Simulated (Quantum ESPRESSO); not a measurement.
# KI (Fm-3m): functionals and potentials for phonons, part 3 of 4

Wanted: the same phonon run on KI (Fm-3m) at several levels.

Quantum ESPRESSO 7.5; DFT LDA, scalar-relativistic, plane waves, PseudoDojo norm-conserving pseudopotentials.

So far, mean static dielectric tensor (ions relaxed, fixed cell): step 6 (modes with the sum rule) 5.07.

## 10. Zone-centre response, PBE, PseudoDojo NC

Level of this step: DFT PBE, scalar-relativistic, plane waves, PseudoDojo norm-conserving pseudopotentials (Quantum ESPRESSO).

It starts from a fresh copy of the ground state of step 9.

File ph.in:

```
phonons
&inputph
   prefix = 'x'
   outdir = './tmp'
   fildyn = 'g.dyn'
   tr2_ph = 1.0d-18
   epsil = .true.
/
0.000000000000 0.000000000000 0.000000000000
```

On the command line:

```bash
> OMP_NUM_THREADS=1 mpirun -n 4 ph.x -nk 4 -in ph.in > ph.out
```

What it wrote:

```text
[banners, grids, parts of the stress and lines that vanish by symmetry left out]
[banner, memory and clock lines left out]
Program PHONON v.7.5

[...]
Exchange-correlation= PBE
                           (   1   4   3   4   0   0   0)
[...]
kinetic-energy cut-off    =      74.0000  Ry
     charge density cut-off    =     296.0000  Ry
     convergence threshold     =      1.0E-18
[...]
Exchange-correlation= PBE
                           (   1   4   3   4   0   0   0)
[...]
q = (   0.0000000   0.0000000   0.0000000 )
     49 Sym.Ops. (with q -> -q+G )
     G cutoff =  690.3091  (  53977 G-vectors)     FFT grid: ( 54, 54, 54)
     number of k points=    16
[...]
Mode symmetry, O_h (m-3m)  point group:
[...]
Dielectric constant
[...]
End of electric fields calculation
          Dielectric constant in cartesian axis
          (       2.809335249      -0.000000000       0.000000000 )
[...]
Ey  (       -0.00000        1.15603       -0.00000 )
      Ez  (       -0.00000       -0.00000        1.15603 )
           atom    2  I     Mean Z*:       -1.15885
      Ex  (       -1.15885       -0.00000        0.00000 )
      Ey  (       -0.00000       -1.15885        0.00000 )
      Ez  (        0.00000        0.00000       -1.15885 )
          Effective charges Sum: Mean:       -0.00282
[...]
Effective charges (d Force / dE) in cartesian axis with asr applied:
           atom    1  K     Mean Z*:        1.15744
[...]
atom    2  I     Mean Z*:       -1.15744
[...]
q = (    0.000000000   0.000000000   0.000000000 )
[...]
freq (    1) =      -0.051468 [THz] =      -1.716794 [cm-1]
     freq (    2) =      -0.051468 [THz] =      -1.716794 [cm-1]
     freq (    3) =      -0.051468 [THz] =      -1.716794 [cm-1]
     freq (    4) =       2.630023 [THz] =      87.728130 [cm-1]
     freq (    5) =       2.630023 [THz] =      87.728130 [cm-1]
     freq (    6) =       2.630023 [THz] =      87.728130 [cm-1]
[...]
Mode symmetry, O_h (m-3m)  point group:
     freq (   1-   3) =         -1.7  [cm-1]   --> T_1u G_15  G_4- I
     freq (   4-   6) =         87.7  [cm-1]   --> T_1u G_15  G_4- I
```

The job ended after 3.8 min (4 MPI ranks of Intel Xeon at 2.70GHz, shared host; 15 min of CPU time).

Numbers from this step:

```yaml
miss_of_the_charge_sum_rule: 0.002820 e
largest_acoustic_frequency_at_the_zone_centre_before_the_sum_rule: -1.72 cm⁻¹
highest_optical_zone_centre_mode_no_lo_to_term: 87.73 cm⁻¹
lowest_optical_zone_centre_mode: 87.73 cm⁻¹
mean_high_frequency_dielectric_constant: 2.809
largest_born_charge_in_size_third_of_the_trace: 1.159 e
```

Born charge (rows field, columns displacement), before the sum rule (e), principal values of the symmetric part by kind of site:

```tsv
atom	atoms with these values	low	middle	high	mean
K1	1	1.16	1.16	1.16	1.16
I2	1	-1.16	-1.16	-1.16	-1.16
```

In full for I2:

```
-1.16  0.00  0.00
 0.00 -1.16  0.00
 0.00  0.00 -1.16
```

The acoustic modes at Γ come out as far as 1.7 cm⁻¹ from zero, where they should vanish, a small numerical error; the Born charges miss their sum rule by 0.0028 e, which is good.

## 11. Modes with the sum rule, PBE, PseudoDojo NC

File dynmat.in:

```
&input
   fildyn = 'g.dyn'
   asr = 'simple'
   fileig = 'dynmat.eig'
   lperm = .true.
/
```

On the command line:

```bash
> dynmat.x -in dynmat.in > dynmat.out
```

What it wrote:

```text
[banners, grids, parts of the stress and lines that vanish by symmetry left out]
[banner, memory and clock lines left out]
Program DYNMAT v.7.5

     Reading Dynamical Matrix from file g.dyn
     ...Force constants read
     ...epsilon and Z* read
     A direction for q was not specified:TO-LO splitting will be absent

     Polarizability (A^3 units)
     multiply by 0.623787 for Clausius-Mossotti correction
        13.328002    0.000000    0.000000
        -0.000000   13.328002    0.000000
[...]
IR activities are in (D/A)^2/amu units

# mode   [cm-1]    [THz]      IR
    1     -0.00   -0.0000    0.0000
    2     -0.00   -0.0000    0.0000
    3     -0.00   -0.0000    0.0000
    4     87.74    2.6303    1.0341
    5     87.74    2.6303    1.0341
    6     87.74    2.6303    1.0341

Electronic dielectric permittivity tensor (relative, adimensional)
[...]
... with zone-center polar mode contributions
[...]
0.000000    5.904409    0.000000
         0.000000    0.000000    5.904409
```

Wall time 0.94 s (1 thread).

This step gave:

| Quantity | Value |
| --- | --- |
| highest optical zone-centre mode (no LO-TO term) | 87.74 cm⁻¹ |
| lowest optical zone-centre mode | 87.74 cm⁻¹ |
| mean static dielectric constant | 5.904 |

Unit eigenvectors of the mass-weighted matrix after the sum rule; no LO-TO term. Modes at Γ, with each element's share of the kinetic energy:

```tsv
mode	frequency (cm⁻¹)	symmetry	K %	I %
1	0.0	acoustic	24	76
2	0.0	acoustic	24	76
3	0.0	acoustic	24	76
4	87.7	T1u	76	24
5	87.7	T1u	76	24
6	87.7	T1u	76	24
```

With PBE and PseudoDojo NC the highest optical mode lies at 88 cm⁻¹, -23.6 % from the first level, in a cell 16.9 % larger.

## 12. Check by a frozen phonon, PBE, PseudoDojo NC

The atoms are moved along one mode, by 0.015 Å at most in any Cartesian component, and the restoring forces give its frequency without the response code: a check of the response kernel of this functional.

File frozen.in:

```
&control
   calculation = 'scf'
   prefix = 'x'
   outdir = './tmp'
   pseudo_dir = './pseudo'
   tprnfor = .true.
/
&system
   ibrav = 0
   nat = 2
   ntyp = 2
   ecutwfc = 74.0
   occupations = 'fixed'
   nbnd = 10
/
&electrons
   conv_thr = 1.0d-11
   mixing_beta = 0.7
   electron_maxstep = 100
/
ATOMIC_SPECIES
 K      39.0983  K.upf
 I     126.9045  I.upf
CELL_PARAMETERS angstrom
     0.000000000    3.590392733    3.590392733
     3.590392733    0.000000000    3.590392733
     3.590392733    3.590392733    0.000000000
ATOMIC_POSITIONS crystal
 K     -0.002088908   0.002088908   0.002088908
 I      0.500643590   0.499356410   0.499356410
K_POINTS automatic
 6 6 6 0 0 0
```

On the command line:

```bash
> OMP_NUM_THREADS=1 mpirun -n 4 pw.x -nk 4 -in frozen.in > frozen.out
```

What it wrote:

```text
[banners, grids, parts of the stress and lines that vanish by symmetry left out]
[banner, memory and clock lines left out]
Program PWSCF v.7.5

     Message from routine setup:
     using ibrav=0 with symmetry is DISCOURAGED, use correct ibrav instead

     G-vector sticks info

     bravais-lattice index     =            0
     lattice parameter (alat)  =       9.5952  a.u.
     unit-cell volume          =     624.6726 (a.u.)^3
     number of atoms/cell      =            2
     number of atomic types    =            2
     number of electrons       =        16.00
     number of Kohn-Sham states=           10
     kinetic-energy cutoff     =      74.0000  Ry
     charge density cutoff     =     296.0000  Ry
     scf convergence threshold =      1.0E-11
     mixing beta               =       0.7000
     number of iterations used =            8  plain     mixing
     Exchange-correlation= PBE
                           (   1   4   3   4   0   0   0)

     celldm(1)=   9.595240  celldm(2)=   0.000000  celldm(3)=   0.000000
     celldm(4)=   0.000000  celldm(5)=   0.000000  celldm(6)=   0.000000

     crystal axes: (cart. coord. in units of alat)
               a(1) = (   0.000000   0.707107   0.707107 )
               a(2) = (   0.707107   0.000000   0.707107 )
               a(3) = (   0.707107   0.707107   0.000000 )

     reciprocal axes: (cart. coord. in units 2 pi/alat)
               b(1) = ( -0.707107  0.707107  0.707107 )
               b(2) = (  0.707107 -0.707107  0.707107 )
               b(3) = (  0.707107  0.707107 -0.707107 )

     PseudoPot. # 1 for K  read from file:
     ./pseudo/K.upf
     Pseudo is Norm-conserving + core correction, Zval =  9.0
     Using radial grid of 2222 points,  6 beta functions with:
                l(1) =   0
                l(2) =   0
                l(3) =   1
                l(4) =   1
                l(5) =   2
                l(6) =   2

     PseudoPot. # 2 for I  read from file:
     ./pseudo/I.upf
     Pseudo is Norm-conserving + core correction, Zval =  7.0
     Using radial grid of 1188 points,  8 beta functions with:
                l(1) =   0
                l(2) =   0
                l(3) =   1
                l(4) =   1
                l(5) =   2
                l(6) =   2
                l(7) =   3
                l(8) =   3

     atomic species   valence    mass     pseudopotential
     K                 9.00    39.09830     K ( 1.00)
     I                 7.00   126.90450     I ( 1.00)

      8 Sym. Ops. (no inversion) found

   Cartesian axes

     site n.     atom                  positions (alat units)
         1        K      tau(   1) = (   0.0029542   0.0000000  -0.0000000  )
         2        I      tau(   2) = (   0.7061966   0.7071068   0.7071068  )

     number of k points=    30
                       cart. coord. in units 2pi/alat
        k(    1) = (   0.0000000   0.0000000   0.0000000), wk =   0.0092593
        k(    2) = (   0.1178511   0.1178511  -0.1178511), wk =   0.0740741
        k(    3) = (   0.2357023   0.2357023  -0.2357023), wk =   0.0740741
        [... further k-points left out ...]

     Dense  grid:    53977 G-vectors     FFT dimensions: (  54,  54,  54)

     Initial potential from superposition of free atoms

     starting charge      15.9807, renormalised to      16.0000
     Starting wfcs are    9 randomized atomic wfcs +    1 random wfcs

     per-process dynamical memory:    46.5 Mb

     Self-consistent Calculation

     iteration #  1     ecut=    74.00 Ry     beta= 0.70
     Davidson diagonalization with overlap
     ethr =  1.00E-02,  avg # of iterations =  6.0

     Threshold (ethr) on eigenvalues was too large:
     Diagonalizing with lowered threshold

     Davidson diagonalization with overlap
     ethr =  1.95E-04,  avg # of iterations =  6.5

     total energy              =     -86.19882298 Ry
     estimated scf accuracy    <       0.02827551 Ry

     iteration #  2     ecut=    74.00 Ry     beta= 0.70
     Davidson diagonalization with overlap
     ethr =  1.77E-04,  avg # of iterations =  2.2

     total energy              =     -86.20626310 Ry
     estimated scf accuracy    <       0.00338817 Ry

     iteration #  3     ecut=    74.00 Ry     beta= 0.70
     Davidson diagonalization with overlap
     ethr =  2.12E-05,  avg # of iterations =  7.1

     total energy              =     -86.20710919 Ry
     estimated scf accuracy    <       0.00014005 Ry

     iteration #  4     ecut=    74.00 Ry     beta= 0.70
     Davidson diagonalization with overlap
     ethr =  8.75E-07,  avg # of iterations =  5.9

     total energy              =     -86.20719197 Ry
     estimated scf accuracy    <       0.00000785 Ry

     iteration #  5     ecut=    74.00 Ry     beta= 0.70
     Davidson diagonalization with overlap
     ethr =  4.91E-08,  avg # of iterations =  3.0

     total energy              =     -86.20719494 Ry
     estimated scf accuracy    <       0.00000022 Ry

     iteration #  6     ecut=    74.00 Ry     beta= 0.70
     Davidson diagonalization with overlap
     ethr =  1.40E-09,  avg # of iterations =  5.3

     total energy              =     -86.20719522 Ry
     estimated scf accuracy    <       0.00000004 Ry

     iteration #  7     ecut=    74.00 Ry     beta= 0.70
     Davidson diagonalization with overlap
     ethr =  2.66E-10,  avg # of iterations =  2.4

     total energy              =     -86.20719523 Ry
     estimated scf accuracy    <          4.0E-09 Ry

     iteration #  8     ecut=    74.00 Ry     beta= 0.70
     Davidson diagonalization with overlap
     ethr =  2.52E-11,  avg # of iterations =  3.9

     total energy              =     -86.20719523 Ry
     estimated scf accuracy    <          2.8E-09 Ry

     iteration #  9     ecut=    74.00 Ry     beta= 0.70
     Davidson diagonalization with overlap
     ethr =  1.74E-11,  avg # of iterations =  2.0

     total energy              =     -86.20719523 Ry
     estimated scf accuracy    <          3.7E-11 Ry

     iteration # 10     ecut=    74.00 Ry     beta= 0.70
     Davidson diagonalization with overlap
     ethr =  2.33E-13,  avg # of iterations =  5.2

     End of self-consistent calculation

          k = 0.0000 0.0000 0.0000 (  6735 PWs)   bands (ev):

   -27.5356 -11.0173 -11.0172 -11.0172  -9.3825   1.0524   1.0524   1.0524
     4.9034   7.5728

          k = 0.1179 0.1179-0.1179 (  6687 PWs)   bands (ev):

   -27.5352 -11.0469 -11.0178 -11.0178  -9.3259   0.6705   0.9728   0.9728
     5.5005   7.4776

     [... levels at further k-points left out ...]

     highest occupied, lowest unoccupied level (ev):     1.0524    4.9034

!    total energy              =     -86.20719523 Ry
     estimated scf accuracy    <          1.2E-12 Ry

     The total energy is the sum of the following terms:
     one-electron contribution =     -30.95882441 Ry
     hartree contribution      =      19.60005695 Ry
     xc contribution           =     -20.80673458 Ry
     ewald contribution        =     -54.04169319 Ry

     convergence has been achieved in  10 iterations

     Forces acting on atoms (cartesian axes, Ry/au):

     atom    1 type  1   force =    -0.00064583   -0.00000000    0.00000000
     atom    2 type  2   force =     0.00064583    0.00000000   -0.00000000

     Total force =     0.000913     Total SCF correction =     0.000000

     XML data file, charge density, pseudopotentials, collected wavefunctions
```

It took 23 s on 4 MPI ranks.

Read from the output:

| Quantity | Value |
| --- | --- |
| frequency from the forces | 87.7 cm⁻¹ |
| frequency from linear response | 87.7 cm⁻¹ |

The forces give 87.7 cm⁻¹ against 87.7 cm⁻¹ from linear response after the sum rule.

## 13. The LO-TO splitting (0 0 1)

File dynmat.in:

```
&input
   fildyn = 'g.dyn'
   asr = 'simple'
   fileig = 'dynmat.eig'
   q(1) = 0.0
   q(2) = 0.0
   q(3) = 1.0
/
```

On the command line:

```bash
> dynmat.x -in dynmat.in > dynmat.out
```

What it wrote:

```text
[banner, memory and clock lines left out]
Program DYNMAT v.7.5

     Reading Dynamical Matrix from file g.dyn
     ...Force constants read
     ...epsilon and Z* read

     Polarizability (A^3 units)
     multiply by 0.623787 for Clausius-Mossotti correction
        13.328002    0.000000    0.000000
        -0.000000   13.328002    0.000000
         0.000000    0.000000   13.328002

     IR activities are in (D/A)^2/amu units

# mode   [cm-1]    [THz]      IR
    1     -0.00   -0.0000    0.0000
    2     -0.00   -0.0000    0.0000
    3      0.00    0.0000    0.0000
    4     87.74    2.6303    1.0341
    5     87.74    2.6303    1.0341
    6    127.20    3.8132    1.0341
```

Run time: 0.77 s. Hardware: 1 thread.

This step gave:

```yaml
highest_mode_moved_by_the_lo_to_term: 127.2 cm⁻¹
```

Zone-centre frequencies as printed; negative means imaginary. Modes:

```tsv
mode	frequency (cm⁻¹)
1	0
2	0
3	0
4	87.74
5	87.74
6	127.2
```

The field moves one mode, from 88 to 127 cm⁻¹; the others stay.

## 14. Relaxation, PBEsol, PseudoDojo NC

The potential files change with the level, under the same file names as before.

This step: DFT PBEsol, scalar-relativistic, plane waves, PseudoDojo norm-conserving pseudopotentials (Quantum ESPRESSO 7.5).

File relax.in:

```
&control
   calculation = 'vc-relax'
   prefix = 'x'
   outdir = './tmp'
   pseudo_dir = './pseudo'
   tprnfor = .true.
   tstress = .true.
   forc_conv_thr = 2.0d-05
   etot_conv_thr = 1.0d-07
   nstep = 40
/
&system
   ibrav = 0
   nat = 2
   ntyp = 2
   ecutwfc = 89
   occupations = 'fixed'
   nbnd = 10
/
&electrons
   conv_thr = 1.0d-11
   mixing_beta = 0.7
   electron_maxstep = 100
/
&ions
/
&cell
   press_conv_thr = 0.2
/
ATOMIC_SPECIES
 K      39.0983  K.upf
 I     126.9045  I.upf
CELL_PARAMETERS angstrom
     0.000000000    3.408525058    3.408525058
     3.408525058    0.000000000    3.408525058
     3.408525058    3.408525058    0.000000000
ATOMIC_POSITIONS crystal
 K      0.000000000   0.000000000   0.000000000
 I      0.500000000   0.500000000   0.500000000
K_POINTS automatic
 6 6 6 0 0 0
```

On the command line:

```bash
> OMP_NUM_THREADS=1 mpirun -n 4 pw.x -nk 4 -in relax.in > relax.out
```

What it wrote:

```text
[banners, grids, parts of the stress and lines that vanish by symmetry left out]
[banner, memory and clock lines left out]
Program PWSCF v.7.5

[...]
kinetic-energy cutoff     =      89.0000  Ry
     charge density cutoff     =     356.0000  Ry
     scf convergence threshold =      1.0E-11
[...]
energy convergence thresh.=      1.0E-07
     force convergence thresh. =      2.0E-05
     press convergence thresh. =      2.0E-01
     Exchange-correlation= PBESOL
                           (   1   4  10   8   0   0   0)
[...]
48 Sym. Ops., with inversion, found
[...]
number of k points=    16
[...]
End of self-consistent calculation
[...]
highest occupied, lowest unoccupied level (ev):     2.0815    6.1427
!    total energy              =     -86.11065118 Ry
[...]
convergence has been achieved in   9 iterations
[...]
charge density cutoff     =     356.0000  Ry
     scf convergence threshold =      1.0E-13
[...]
press convergence thresh. =      2.0E-01
     Exchange-correlation= PBESOL
                           (   1   4  10   8   0   0   0)
[...]
48 Sym. Ops., with inversion, found
[...]
number of k points=    16
[...]
c_bands:  1 eigenvalues not converged
     c_bands:  1 eigenvalues not converged
[...]
End of self-consistent calculation
[...]
highest occupied, lowest unoccupied level (ev):     1.4628    5.3328
!    total energy              =     -86.11240964 Ry
[...]
convergence has been achieved in  11 iterations
[...]
atom    1 type  1   force =    -0.00000000    0.00000000    0.00000000
     atom    2 type  2   force =     0.00000000   -0.00000000   -0.00000000
     Total force =     0.000000     Total SCF correction =     0.000000
[...]
total   stress  (Ry/bohr**3)                   (kbar)     P=        0.01
[...]
XML data file, charge density, pseudopotentials, collected wavefunctions
```

Wall time 2.1 min (4 MPI ranks).

Relaxation path:

```tsv
step	energy less that of the first step (eV)	largest force (eV/Å)	pressure (GPa)	volume (Å³)
1	0.0000	0.0000	1.22	79.20
2	-0.0036	0.0000	1.11	79.70
3	-0.0072	0.0000	0.99	80.24
4	-0.0119	0.0000	0.82	81.07
5	-0.0174	0.0000	0.59	82.32
6	-0.0224	0.0000	0.26	84.22
7	-0.0237	0.0000	0.02	85.81
8	-0.0238	0.0000	0.00	85.94
9	-0.0238	0.0000	0.00	85.95
10	-0.0239	0.0000	0.00	85.95
```

```tsv
conventional cell, symmetrised	before	after	change
a (Å)	6.817	7.005	+2.8 %
b (Å)	6.817	7.005	+2.8 %
c (Å)	6.817	7.005	+2.8 %
volume (Å³/atom)	39.60	42.98	+8.5 %
```

Final coordinates:

```cif
data_structure
_symmetry_space_group_name_H-M 'P 1'
_symmetry_Int_Tables_number 1
_cell_length_a 4.9536
_cell_length_b 4.9536
_cell_length_c 4.9536
_cell_angle_alpha 60.000
_cell_angle_beta 60.000
_cell_angle_gamma 60.000
_cell_volume 85.95
loop_
_atom_site_label
_atom_site_type_symbol
_atom_site_fract_x
_atom_site_fract_y
_atom_site_fract_z
_atom_site_occupancy
K1 K 0.00000 0.00000 0.00000 1
I2 I 0.50000 0.50000 0.50000 1
```

Numbers from this step:

```yaml
volume_per_atom: 42.98 Å³
gap_on_the_k_mesh: 3.870 eV
```

The volume changes by +8.5 % from the cell with which this run began.

## 15. Ground state, PBEsol, PseudoDojo NC

File scf.in:

```
&control
   calculation = 'scf'
   prefix = 'x'
   outdir = './tmp'
   pseudo_dir = './pseudo'
   tprnfor = .true.
   tstress = .true.
/
&system
   ibrav = 0
   nat = 2
   ntyp = 2
   ecutwfc = 74.0
   occupations = 'fixed'
   nbnd = 10
/
&electrons
   conv_thr = 1.0d-12
   mixing_beta = 0.7
   electron_maxstep = 100
/
ATOMIC_SPECIES
 K      39.0983  K.upf
 I     126.9045  I.upf
CELL_PARAMETERS angstrom
     0.000000000    3.502728156    3.502728156
     3.502728156    0.000000000    3.502728156
     3.502728156    3.502728156    0.000000000
ATOMIC_POSITIONS crystal
 K      0.000000000   0.000000000   0.000000000
 I      0.500000000   0.500000000   0.500000000
K_POINTS automatic
 6 6 6 0 0 0
```

On the command line:

```bash
> OMP_NUM_THREADS=1 mpirun -n 4 pw.x -nk 4 -in scf.in > scf.out
```

What it wrote:

```text
[banners, grids, parts of the stress and lines that vanish by symmetry left out]
[banner, memory and clock lines left out]
Program PWSCF v.7.5

[...]
kinetic-energy cutoff     =      74.0000  Ry
     charge density cutoff     =     296.0000  Ry
     scf convergence threshold =      1.0E-12
[...]
Exchange-correlation= PBESOL
                           (   1   4  10   8   0   0   0)
[...]
48 Sym. Ops., with inversion, found
[...]
number of k points=    16
[...]
End of self-consistent calculation
[...]
highest occupied, lowest unoccupied level (ev):     1.4628    5.3328
!    total energy              =     -86.11237676 Ry
[...]
convergence has been achieved in  11 iterations
[...]
atom    1 type  1   force =     0.00000000    0.00000000   -0.00000000
     atom    2 type  2   force =     0.00000000   -0.00000000    0.00000000
     Total force =     0.000000     Total SCF correction =     0.000000
[...]
total   stress  (Ry/bohr**3)                   (kbar)     P=        0.02
[...]
XML data file, charge density, pseudopotentials, collected wavefunctions
```

Run time: 11 s. Hardware: 4 MPI ranks.

Read from the output:

```
pressure : 0.002 GPa
```

(Part 3 of 4 ends here.)

[Host names and launcher messages were left out of these logs when they were recorded.]

[Logs are printed without paths, hosts, clocks, repeated set-up lines and the standing remarks that a program may print on its own settings, such as how far it seeks lower states.]

[Hosts, paths, dates, database ids (printed as entryN), source tags and the programs' standing remarks are cut or masked in the printed files.]
